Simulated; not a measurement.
# V_Mg-V_H in MgH2 (P4_2/mnm), charge 0, part 3 of 3

Wanted: the geometry of V_Mg-V_H at charge 0 in MgH2 (P4_2/mnm), and the states that it brings. We take a cell of 72 host atoms with 1 Mg and 1 H taken out.

Plane-wave PAW DFT, PBEsol; relaxation and single points of a defect supercell.

So far. Step 3 (Single point on the relaxed structure): Under PBEsol at the first k-point of a 2×2×2 shifted mesh, the highest filled state is spin up, spread over 12 of 70 atoms, and the lowest empty one, 0.73 eV above it, is spin down, spread over 20 of 70 atoms.

### Step 4. A variation

Level of this step: plane-wave PAW DFT, PBEsol; relaxation of a defect supercell at fixed charge, one choice changed.

The first relaxation is repeated from another random start, with a change in its input.

q0_M1.try0/input.yaml reads:

```yaml
crystal:
  lattice:
    - [4.47718515, 0.0, 0.0]
    - [0.0, 4.47718515, 0.0]
    - [0.0, 0.0, 3.0077407]
  atoms:
    - { symbol: Mg, position: [0.5, 0.5, 0.5] }
    - { symbol: Mg, position: [0.0, 0.0, 0.0] }
    - { symbol: H, position: [0.69554375, 0.69554375, 0.0] }
    - { symbol: H, position: [0.80445625, 0.19554375, 0.5] }
    - { symbol: H, position: [0.30445625, 0.30445625, 0.0] }
    - { symbol: H, position: [0.19554375, 0.80445625, 0.5] }
  supercell: [2, 2, 3]
  defects: [{ vacancy: 67 }, { vacancy: 70 }]
basis:
  ecutwfc: 420
  xc_grid: 2
hamiltonian:
  xc: pbesol
kpoints:
  mp_grid: { grid: [1, 1, 1], shift: [0.25, 0.25, 0.25] }
magnetization:
  spin_polarized: true
  initial_magnetization: 1
scf:
  occupations: { method: fermi_dirac, width: 0.01 }
  max_iter: 60
output:
  forces: true
  charged_corrections:
    epsilon: [4.16, 4.16, 4.21]
    static_epsilon: [11.89, 11.89, 8.5]
    defect_position: [0.576114, 0.576114, 0.666667]
relax:
  f_tol: 0.02
  max_steps: 40
  random_displacement: { amplitude: 0.05, seed: 7035 }
```

Started as:

```
> dft run input.yaml --threads 4 --pin off --max-ram 7536MiB --backend cpu --events-out ev --progress --plain --runs-dir out
```

Numbers of over 12 decimals in the logs are rounded to 6 here.

The log of the run:

```text
[...]
Crystal: 70 atoms, lattice volume = 723.489 Å³
Basis set: ecut = 420 eV, 14111 PW (Γ), exchange–correlation on 120×120×128 points (8 copies of the dense FFT grid, shifted against one another)
Bands: 209, of which v1, the nominal top of the filled ones, is band 139 counted from 1 (138 counted from 0)
Symmetry: 1 space group operations
k-points: 1
[...]
Starting moments: Σ|m| = 1 μB on 70 of 70 sites
[...]
SCF iter   1: F=—  HF=-44734.770322 eV  |F-HF|=—  |Δ(HF+E_count)|=         —  Δρ=3.90e-2 (↑3.90e-2 ↓3.84e-2)  dr2=4.06e1  dr2_m=1.01e-1  M=0.817 μB ∫|m|=0.857 μB  β_m=0.30  ethr=3.10e-3  ⟨swp⟩=6.0  Hψ=1909  notcnv=0  defer=58
[...]
SCF iter  15: F=—  HF=-44720.080132 eV  |F-HF|=—  |Δ(HF+E_count)|=   1.24e-2  Δρ=2.38e-3 (↑1.09e-3 ↓2.38e-3)  dr2=2.36e-1  dr2_m=3.65e-3  M=1.000 μB ∫|m|=1.060 μB  β_m=0.30  ethr=5.57e-5  ⟨swp⟩=1.5  Hψ=289  notcnv=0  defer=130
[...]
spin-set hold released at iteration 15 (site moments contracting): the magnetisation degrees of freedom join the quasi-Newton model from the next iteration; the mixer history was flushed
SCF iter  16: F=—  HF=-44720.114700 eV  |F-HF|=—  |Δ(HF+E_count)|=   3.46e-2  Δρ=7.22e-3 (↑6.45e-4 ↓7.22e-3)  dr2=9.29e-1  dr2_m=1.00e-1  M=1.000 μB ∫|m|=1.071 μB  β_m=0.15  ethr=5.57e-5  ⟨swp⟩=2.0  Hψ=416  notcnv=0  defer=130  recentre
[...]
SCF iter  29: F=-44720.079683 eV  HF=-44720.079683 eV  |F-HF|=1.21e-7  |Δ(HF+E_count)|=   8.43e-9  Δρ=3.29e-6 (↑4.81e-7 ↓3.29e-6)  dr2=1.87e-7  dr2_m=1.77e-8  M=1.000 μB ∫|m|=1.036 μB  ethr=4.38e-10  ⟨swp⟩=2.0  Hψ=457  notcnv=0
SCF 1 converged in 29 iterations: F = -44720.079683 eV  dr2 = 1.87e-7
[...]
relax step   1: F+E_penalty+E_count = -44720.07968312 eV  Δ(F+E_penalty+E_count) = +0.000e0 eV  max|allowed force component| = 1.518e0 eV/Å  Δτ_max = 0.0000 Å  (29 SCF iters, dr2 threshold 1.00e-5 eV, accepted)
[...]
relax step   2: F+E_penalty+E_count = -44720.80535375 eV  Δ(F+E_penalty+E_count) = -7.257e-1 eV  max|allowed force component| = 3.179e-1 eV/Å  Δτ_max = 0.1923 Å  (13 SCF iters, dr2 threshold 1.00e-4 eV, accepted)
[...]
relax step   5: F+E_penalty+E_count = -44720.95498947 eV  Δ(F+E_penalty+E_count) = -6.998e-2 eV  max|allowed force component| = 1.190e-1 eV/Å  Δτ_max = 0.1534 Å  (10 SCF iters, dr2 threshold 2.12e-5 eV, accepted)
[...]
relax step  10: F+E_penalty+E_count = -44721.23169358 eV  Δ(F+E_penalty+E_count) = -1.162e-1 eV  max|allowed force component| = 4.969e-1 eV/Å  Δτ_max = 0.1943 Å  (6 SCF iters, dr2 threshold 3.18e-5 eV, accepted)
[...]
relax step  15: F+E_penalty+E_count = -44721.83732289 eV  Δ(F+E_penalty+E_count) = -1.347e-2 eV  max|allowed force component| = 9.301e-2 eV/Å  Δτ_max = 0.1914 Å  (5 SCF iters, dr2 threshold 2.83e-5 eV, accepted)
[...]
relax step  20: F+E_penalty+E_count = -44721.85918298 eV  Δ(F+E_penalty+E_count) = +2.544e-4 eV  max|allowed force component| = 4.753e-2 eV/Å  Δτ_max = 0.0353 Å  (6 SCF iters, rejected (line search))
[...]
relax step  23: F+E_penalty+E_count = -44721.86074722 eV  Δ(F+E_penalty+E_count) = +1.292e-5 eV  max|allowed force component| = 6.780e-3 eV/Å  Δτ_max = 0.0221 Å  (6 SCF iters, accepted)
NSCF: frozen V_eff on 1 k-points
[...]
SCF converged after 6 iterations
Magnetization: 1.0000 μB (139.0000 up, 138.0000 down)
Absolute magnetization: 1.0550 μB (∫|ρ↑−ρ↓|, with the PAW one-centre terms)
[...]
Per-site moments (μB) at R_I (Å): [(0.000364958, 0.787714), (0.00047925, 0.787025), (0.000541292, 0.790974), [... 67 left out ...]
Free energy (F): -44721.860747 eV
[...]
Internal energy: -44721.860747 eV  (E = F + TS)
E sigma→0 (E₀):  -44721.860747 eV
Fermi energy:    4.353998 eV
[...]
--- Forces (eV/Å), atoms counted from 1 ---
  atom   1  Mg    -0.00677940     0.00317581    -0.00034558
  atom   2  Mg     0.00040070     0.00260906     0.00286432
  [... 12 atoms left out ...]
  atom  15  H      0.00113858     0.00480190     0.00279711
  [... 12 atoms left out ...]
  atom  28  H     -0.00065435     0.00029493     0.00498768
  [... 5 atoms left out ...]
  atom  34  H     -0.00205229    -0.00545171    -0.00388109
  [... 13 atoms left out ...]
  atom  48  H     -0.00019672    -0.00125061    -0.00015150
  [... 5 atoms left out ...]
  atom  54  H      0.00048065    -0.00475765     0.00044002
  [... 4 atoms left out ...]
  atom  59  H     -0.00044482     0.00302804     0.00103353
  [... 1 atom left out ...]
  atom  61  Mg     0.00285706    -0.00053648     0.00076781
  atom  62  Mg    -0.00236563    -0.00105811    -0.00225808
  [... 2 atoms left out ...]
  atom  65  H     -0.00075856     0.00314228     0.00236625
  [... 1 atom left out ...]
  atom  67  Mg     0.00232687    -0.00051440     0.00410404
  [... 3 atoms left out ...]
  max |Σ_I F_I| component: 4.00e-5 eV/Å
--- Band table (eV) ---
[...]
--- The result so far, ahead of a search for a lower minimum behind the relaxation; the run's own can be another ---
--- Relaxed structure (23 steps of the walk, 20 accepted, 0 SCFs on fresh bases) ---
  F+E_penalty+E_count = -44721.86074722 eV   max|allowed force component| = 6.780e-3 eV/Å
  atoms:
    - { symbol: Mg, position: [0.251881, 0.252825, 0.167573] }
    - { symbol: Mg, position: [0.001444, 0.005757, 0.001496] }
[...]
- { symbol: H, position: [0.347655, 0.437307, 0.710024] }
[...]
- { symbol: H, position: [0.398672, 0.605550, 0.493780] }
[...]
- { symbol: H, position: [0.362809, 0.508883, 0.770735] }
[...]
- { symbol: H, position: [0.597758, 0.394982, 0.498016] }
    [... 5 atoms left out ...]
    - { symbol: H, position: [0.602059, 0.405322, 0.841943] }
    [... 4 atoms left out ...]
    - { symbol: H, position: [0.649557, 0.659189, -0.000406] }
    [... 1 atom left out ...]
    - { symbol: Mg, position: [0.760720, 0.761929, 0.486275] }
    - { symbol: Mg, position: [0.502276, 0.501835, 0.349723] }
    [... 2 atoms left out ...]
    - { symbol: H, position: [0.657482, 0.655074, 0.334712] }
    [... 1 atom left out ...]
    - { symbol: Mg, position: [0.760500, 0.760710, 0.847369] }
    [... 73 atoms left out ...]
```

The job ended after 4.7 min (4 threads of Arm Neoverse V1, shared host; peak memory 1.6 GiB; 18 min of CPU time).

The change under test: free moment. Keys that steer the run, such as step limits, occupations and the start, can differ too, as the input shows.

Relaxation path (22 of 23):

| step | energy less that of the first step (eV) | largest force component (eV/Å) |
| --- | --- | --- |
| 1 | 0.0000 | 1.5181 |
| 2 | -0.7257 | 0.3179 |
| 3 | -0.8006 | 0.1350 |
| 4 | -0.8053 | 0.3430 |
| 5 | -0.8753 | 0.1190 |
| 6 | -0.8793 | 0.1363 |
| 7 | -0.9213 | 0.1229 |
| 8 | -0.9689 | 0.1451 |
| 9 | -1.0358 | 0.1782 |
| 10 | -1.1520 | 0.4969 |
| 11 | -1.3747 | 0.7268 |
| 13 | -1.7220 | 0.1872 |
| 14 | -1.7442 | 0.2503 |
| 15 | -1.7576 | 0.0930 |
| 16 | -1.7404 | 0.4016 |
| 17 | -1.7760 | 0.0834 |
| 18 | -1.7743 | 0.0995 |
| 19 | -1.7798 | 0.0202 |
| 20 | -1.7795 | 0.0475 |
| 21 | -1.7806 | 0.0113 |
| 22 | -1.7811 | 0.0062 |
| 23 | -1.7811 | 0.0068 |

Relaxation steps 16, 18, 20 were tried and not accepted.

The atoms that moved most (Å, from the sites as typed, ahead of the random displacement, the mean shift of all atoms taken out):

| atom | dx | dy | dz | length |
| --- | --- | --- | --- | --- |
| H34 | -0.349 | -0.796 | -0.566 | 1.037 |
| H15 | 0.003 | 0.802 | 0.390 | 0.891 |
| Mg61 | 0.100 | 0.107 | -0.125 | 0.193 |
| Mg67 | 0.098 | 0.096 | 0.125 | 0.186 |
| Mg62 | 0.025 | 0.016 | 0.146 | 0.149 |
| Mg56 | 0.113 | -0.081 | 0.036 | 0.143 |
| H53 | 0.075 | -0.116 | 0.011 | 0.139 |
| H66 | -0.055 | -0.102 | 0.019 | 0.118 |

With the change (free moment) the relaxation ends 0.000 eV above the first, level with it.

From the caveats of place-levels on the PBEsol run of this state at a 2×2×2 shifted mesh, each cut to its opening words:

- charge 0 (1 μB): its displacements don't fall off away from the defect: farther atoms stand 0.049 Å off the host's places

The relaxation ends 25 meV an atom lower than the displaced start, with a largest force component of 0.0068 eV/Å.

### Step 5. Results

| Item | Value |
| --- | --- |
| charge | 0 |
| total moment | 1.00 μB, locked in the input |
| energy gained in the first finished relaxation of this state as set up | 1.89 eV, from the randomly displaced start |
| largest displacement from the ideal sites | 1.04 Å |
| atoms nearest to the centre | H 2.20, H 2.21, H 2.24, H 2.24, H 2.42, Mg 2.85, Mg 2.86 Å |
| highest filled state at the first k-point | spin up, spread over 12 of 70 atoms |
| lowest empty state at the first k-point | 0.73 eV above it, spin down, spread over 20 of 70 atoms |

In words: At charge 0 the cell relaxes by 1.89 eV from its start (a figure that depends in part on that start) in its first finished relaxation; after the last one (PBEsol) atoms stand up to 1.04 Å from the ideal sites; at the first k-point the highest filled state is spread over 12 of 70 atoms and the lowest empty one lies 0.73 eV above it. place-levels (PBEsol) holds charge 0 at 1 μB, and puts (+1/0) at 2.85 eV (no change of the lowest state) and (0/−1) at 1.29 eV (no change of the lowest state) above the valence top, with a gap of 3.47 eV. The energy fell by 1.889 eV from the randomly displaced start; against the sites as typed, H54 ends farthest off, by 1.04 Å, once the mean shift is taken out. Under PBEsol the spin or a carrier reads as spread out; as far as it is, those hyperfine couplings shrink as the cell grows and aren't those of a centre alone. With the change (free moment) the relaxation ends 0.000 eV above the first, level with it. Fixed occupations did not converge here, and a width of 0.01 eV did. What this leaves open: the images are only 9.0 Å apart; PBEsol makes the gap too small and tends to spread out bound carriers.

[Logs are printed without paths, hosts, clocks, repeated set-up lines and the standing remarks that a program may print on its own settings, such as how far it seeks lower states.]

[Hosts, paths, dates, database ids (printed as entryN), source tags and the programs' standing remarks are cut or masked in the printed files.]

[A defect's name tells the site on which it was built; relaxed atoms can leave that site.]

[For some hosts the program warned that the k-mesh of the response run may be too coarse for force constants and the static dielectric constant; such warnings are not shown here.]
